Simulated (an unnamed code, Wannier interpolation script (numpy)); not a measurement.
# Strain and the Hall conductivities of YRh, part 2 of 2

How sensitive is the Hall response of YRh to the lattice?

unnamed code; LDA, plane waves, spinors with spin–orbit coupling; Wannier interpolation.

So far. Step 7 (Berry-phase sums): The model follows the run's bands within 1.5 eV of the Fermi energy to 49 meV r.m.s. and 263 meV at worst, inside the 50 and 400 meV that were set as limits. Step 7 (Berry-phase sums): On the meshes from coarse to fine the spin Hall component z:xy at 300 K reads 1205, 1301 and 1094 (hbar/e) S/cm. The last step changes it by about 19 %, so the sum is not converged.

### 8. SCF on spinors, the unnamed code

Level of this step: LDA plane-wave DFT on spinors with spin-orbit coupling, PAW potentials (unnamed code).

The cell is changed (axial strain +0.040, counted from the unstrained cell), and the chain is run anew.

The cell differs from the one that the last finished run ended in (c 3.337 → 3.543 Å; other edges change by under 0.2 %).

Input file input.yaml:

```yaml
crystal:
  lattice:
    - [3.34083836, 0.0, 0.0]
    - [0.0, 3.34083836, 0.0]
    - [0.0, 0.0, 3.54328]
  atoms:
    - { symbol: "Y", position: [0.5, 0.5, 0.5] }
    - { symbol: Rh, position: [0.0, 0.0, 0.0] }
kpoints:
  mp_grid: { grid: [6, 6, 6] }
  band_path:
    path:
      - [0.0, 0.0, 0.0]
      - [0.0, 0.5, 0.0]
      - [0.5, 0.5, 0.0]
      - [0.0, 0.0, 0.0]
      - [0.0, 0.0, 0.5]
      - [0.0, 0.5, 0.5]
    npoints: 15
scf:
  occupations: { method: fermi_dirac, width: 0.05 }
  n_extra_bands: 26
  max_iter: 120
hamiltonian:
  xc: lda
magnetization:
  noncollinear: true
  spin_orbit: true
output:
  write_bands: true
  eigenvalues: true
checkpoint:
  write: ck
```

Launch:

```
$ dft run input.yaml --threads 4 --pin off --max-ram 9216MiB --backend cpu --events-out ev --progress --plain --runs-dir out
```

Numbers of over 12 decimals in the logs are rounded to 6 here.

Log:

```text
[...]
Crystal: 2 atoms, lattice volume = 39.547 Å³
Basis set: ecut = 420 eV, 755 PW (Γ)
Bands: 54, of which v1, the nominal top of the filled ones, is band 28 counted from 1 (27 counted from 0)
Symmetry: 16 space group operations + 16 with time reversal
[...]
k-points: 40 of 216
Projection manifold: j_resolved (fully-relativistic pseudo-atomic orbitals)
[...]
k-point 0: bands = [... 24 lower, 13.6312, 13.6312, 13.9130, 13.9130, 17.2413, 17.2413, 17.7889, 17.7889, ... 22 higher]
  k-point 1: bands = [... 24 lower, 13.6446, 13.6446, 13.9670, 13.9670, 16.8449, 16.8449, 17.6578, 17.6578, ... 22 higher]
  k-point 2: bands = [... 24 lower, 13.6864, 13.6864, 14.0900, 14.0900, 16.0036, 16.0036, 16.5295, 16.5295, ... 22 higher]
  k-point 39: bands = [... 24 lower, 14.3823, 14.3823, 14.4899, 14.4899, 14.6253, 14.6253, 14.8064, 14.8064, ... 22 higher]
[key lines of the parts left out:]
SCF converged after 9 iterations
Magnetization: |M| = 0.0000 μB,  M = (+0.0000, +0.0000, +0.0000) μB
Free energy (F): -10028.222592 eV
Fermi energy:    15.379524 eV
```

It took 5.4 s on 4 threads of Intel Xeon Platinum 8488C (Sapphire Rapids), shared host; peak memory 0.67 GiB; 20 s of CPU time.

This step gave:

```
Fermi energy : 15.38 eV
```

The run, held to time reversal, converged; its Fermi energy lies at 15.38 eV on this program's zero.

### 9. Wannier functions

The Wannier step is made anew for this run.

Trial orbitals: Y 5s, Y 5p, Y 4d, Rh 5s, Rh 5p and Rh 4d (36 spinor functions). The windows are counted from the Fermi energy of the run before: outer to 34.0 eV above it, frozen to 3.0 eV.

input.yaml, the sections that differ from step 8:

```yaml
kpoints:
  mp_grid: { grid: [6, 6, 6] }
checkpoint:
  read: ck
output:
  wannier:
    kmesh: [4, 4, 4]
    projections:
      - { species: "Y", l: s, shell: 5 }
      - { species: "Y", l: p, shell: 5 }
      - { species: "Y", l: d, shell: 4 }
      - { species: Rh, l: s, shell: 5 }
      - { species: Rh, l: p, shell: 5 }
      - { species: Rh, l: d, shell: 4 }
    seedname: w
    disentanglement: { window: [9.28, 49.4], frozen_window: [9.28, 18.38] }
# crystal, scf, hamiltonian, magnetization: as in step 8
```

Log:

```text
[...]
Crystal: 2 atoms, lattice volume = 39.547 Å³
Basis set: ecut = 420 eV, 755 PW (Γ)
Bands: 54, of which v1, the nominal top of the filled ones, is band 28 counted from 1 (27 counted from 0)
Symmetry: 16 space group operations + 16 with time reversal
[...]
k-points: 40 of 216
Projection manifold: j_resolved (fully-relativistic pseudo-atomic orbitals)
[...]
k-point 0: bands = [... 24 lower, 13.6313, 13.6313, 13.9131, 13.9131, 17.2413, 17.2413, 17.7889, 17.7889, ... 22 higher]
  k-point 1: bands = [... 24 lower, 13.6447, 13.6447, 13.9670, 13.9670, 16.8449, 16.8449, 17.6578, 17.6578, ... 22 higher]
  k-point 2: bands = [... 24 lower, 13.6865, 13.6865, 14.0901, 14.0901, 16.0036, 16.0036, 16.5296, 16.5296, ... 22 higher]
  k-point 39: bands = [... 24 lower, 14.3823, 14.3823, 14.4899, 14.4899, 14.6254, 14.6254, 14.8065, 14.8065, ... 22 higher]
[key lines of the parts left out:]
SCF converged after 3 iterations
Magnetization: |M| = 0.0000 μB,  M = (+0.0000, +0.0000, +0.0000) μB
Free energy (F): -10028.222592 eV
Fermi energy:    15.379577 eV
```

The job ended after 15 s (4 threads; peak memory 0.86 GiB).

The run warns that some states missed the solver's threshold; the test on the path below shows whether that reached the model.

The run wrote the overlaps, projections and energies for the next step.

### 10. Interpolation on dense meshes

The script again builds its own model from the overlaps and sums it.

Input file berry.in:

```
seed = w
model = projections
fermi_energy = 15.37952
temperature = 300
threads = 4
electrons = 12
meshes = 20 20 20  40 40 40  60 60 60
reduce_mesh = true
outer_window = 9.28 48.08
frozen_window = 9.28 18.38
subspace_iterations = 15
spread_steps = 150
start = atomic
l_leaves_out = 2 5  # p shells of the metals
broadening = 0.05
bands_file = bands.tsv
path = 0 0 0  0 0.5 0  0.5 0.5 0  0 0 0  0 0 0.5  0 0.5 0.5
check_window = 1.5
```

Launch:

```
$ python berry.py berry.in
```

Log:

```text
Wannier interpolation of Berry-phase quantities

 bands 86, functions 36, k-points 64 (4 4 4), neighbours 6
 states in the outer window: 60 to 68; frozen: 16 to 20
 subspace: Omega_I = 36.7496 A^2 after 15 iterations; least singular value of the projections 3.34e-02; spread descent 150 steps; share on the trial orbitals 0.9865
 total spread 44.2824 A^2
   n      centre (A)                     spread (A^2)
   1    0.7351    1.6553    1.7719     1.4822
   2    2.6048    1.6590    1.7717     1.4794
   3    1.6701    1.6703    2.7608     1.4736
   4    1.6720    1.6705    0.7805     1.4826
   5    2.6075    1.6697    1.7718     1.4729
   6    0.7286    1.6702    1.7716     1.4796
[...]
sums are averaged over 32 operations of the point group (16 with time reversal)
 Fermi level of the model for 12 electrons at 300 K: 15.2914 eV (-88 meV from the typed one)

 bands on the path within 1.5 eV of the Fermi level: miss against the run's own, r.m.s. 25.4 meV, largest 246 meV (618 levels)
 model ready after 18 s

 anomalous Hall conductivity at the Fermi level (S/cm)
   mesh            T = 0: yz          zx          xy    |  T: yz          zx          xy       seconds   points summed
   20   20   20          0.0         0.0         0.0  |         0.0         0.0         0.0       7.1      8000
   40   40   40          0.0         0.0         0.0  |         0.0         0.0         0.0       6.8      8064
   60   60   60          0.0         0.0         0.0  |         0.0         0.0         0.0      15.4     18432
 mesh 20 20 20: spin Hall z:xy x:yz y:zx     352.2     351.5     374.0; orbital    2218.8     597.8    2469.6; Nernst   0.000   0.000   0.000
 mesh 40 40 40: spin Hall z:xy x:yz y:zx     344.4     348.0     362.3; orbital    2330.0     582.1    2567.1; Nernst   0.000   0.000   0.000
 mesh 60 60 60: spin Hall z:xy x:yz y:zx     308.3     336.0     348.7; orbital    2173.7     575.6    2398.9; Nernst   0.000   0.000   0.000
 largest part removed by the averaging on the shifted mesh 20 20 20 (noise of model and mesh): ahc 6, shc 34, ohc 785

 at the Fermi level, T = 300 K: states below 12.000, density of states 0.918 /eV a cell
[...]
plasma energies xx yy zz (eV):    4.834    4.834    5.285
[...]
spin Hall conductivity ((hbar/e) S/cm); rows current, columns field
   x         0.0        0.0        0.0
             0.0        0.0      336.0
             0.0     -348.7        0.0
   y         0.0        0.0     -336.0
             0.0        0.0        0.0
           348.7        0.0        0.0
   z         0.0      308.3        0.0
          -308.3        0.0        0.0
             0.0        0.0        0.0
 orbital (atom-centred) Hall conductivity ((hbar/e) S/cm); rows current, columns field
   x         0.0        0.0        0.0
             0.0        0.0      575.6
             0.0    -2398.9        0.0
   y         0.0        0.0     -575.6
             0.0        0.0        0.0
          2398.9        0.0        0.0
   z         0.0     2173.7        0.0
         -2173.7        0.0        0.0
             0.0        0.0        0.0
[...]
done after 48 s
```

Run time: 48 s. Hardware: 4 threads; peak memory 0.43 GiB.

Counting electrons on the dense mesh moves the Fermi energy by -88 meV from the typed one; the mesh and smearing of the self-consistent run and the miss of the model all enter. All sums of the script use the moved value.

The model follows the run's bands within 1.5 eV of the Fermi energy to 25 meV r.m.s. and 246 meV at worst, inside the 50 and 400 meV that were set as limits.

On the meshes from coarse to fine the spin Hall component z:xy at 300 K reads 352, 344 and 308 (hbar/e) S/cm. The last step changes it by about 12 %, so the sum is not converged.

### 11. Side by side

| run | spin Hall conductivity ((hbar/e) S/cm) | miss along the path near the Fermi energy, r.m.s. (eV) | core-minutes |
| --- | --- | --- | --- |
| unstrained | 1258 | 0.0236 | 3.2 |
| volume strain -0.060 | 1094 | 0.0489 | 4.0 |
| axial strain +0.040 | 308 | 0.0254 | 4.6 |

The runs together, line z:xy. The spin Hall conductivity, z:xy by shift of the Fermi energy, zero at the neutral filling; values in (hbar/e) S/cm:

| shift of the Fermi energy (eV) | unstrained | volume strain -0.060 | axial strain +0.040 |
| --- | --- | --- | --- |
| -1.50 | 593 | 245 | 825 |
| -1.35 | 217 | 68.2 | 403 |
| -1.20 | 94.9 | 41.1 | 155 |
| -1.05 | 53.2 | 69 | 91.3 |
| -0.95 | 53.2 | 98.8 | 48.3 |
| -0.80 | 110 | 138 | 61 |
| -0.65 | 175 | 196 | 125 |
| -0.50 | 176 | 179 | 163 |
| -0.35 | 210 | 225 | 142 |
| -0.20 | 413 | 393 | 163 |
| -0.05 | 1040 | 851 | 245 |
| 0.00 | 1258 | 1094 | 308 |
| 0.05 | 1171 | 1211 | 405 |
| 0.20 | 416 | 502 | 844 |
| 0.35 | 241 | 284 | 750 |
| 0.50 | 196 | 276 | 282 |
| 0.65 | 179 | 229 | 286 |
| 0.80 | 180 | 218 | 244 |
| 0.95 | 186 | 221 | 238 |
| 1.05 | 182 | 223 | 239 |
| 1.20 | 163 | 210 | 219 |
| 1.35 | 137 | 187 | 204 |
| 1.50 | 121 | 137 | 176 |

The three components z:xy, x:yz and y:zx, in (ħ/e) S/cm:

| run | z:xy | x:yz | y:zx |
| --- | --- | --- | --- |
| unstrained | 1258 | 1258 | 1258 |
| volume strain -0.060 | 1094 | 1094 | 1094 |
| axial strain +0.040 | 308 | 336 | 349 |

### 12. Outcome

| Item | Value |
| --- | --- |
| spin Hall conductivity z:xy, unstrained | 1258 (hbar/e) S/cm, in doubt |
| spin Hall conductivity z:xy, volume strain -0.060 | 1094 (hbar/e) S/cm, in doubt |
| spin Hall conductivity z:xy, axial strain +0.040 | 308 (hbar/e) S/cm, in doubt |

In words: The component that moves most, z:xy, spans 308 to 1258 (ħ/e) S/cm over the 3 runs whose values stand. Atoms moved with the cell and were not relaxed. In doubt for unstrained: the spin Hall value (not converged in the mesh). In doubt for volume strain -0.060: the spin Hall value (not converged in the mesh). In doubt for axial strain +0.040: the spin Hall value (not converged in the mesh). The key l_leaves_out is set in some of the runs alone, so the orbital Hall values in their logs rest on different operators. Axial strain changes the main axis by the stated share at fixed volume. Only the intrinsic part is computed; wherever there are carriers, scattering adds side-jump and skew parts of either sign.

[Logs and program files are shortened in this print: banners, set-up blocks, solver, clock and traceback lines can be left out without a mark of their own.]

[Logs are printed without paths, hosts, clocks, repeated set-up lines and the standing remarks that a program may print on its own settings, such as how far it seeks lower states.]

[Hosts, paths, dates, database ids (printed as entryN), source tags and the programs' standing remarks are cut or masked in the printed files.]

[Where a cell is said to come from a database of computed structures, the database is the Materials Project.]

[Lattice constants of own cells that a recipe calls measured were typed without a cited source.]
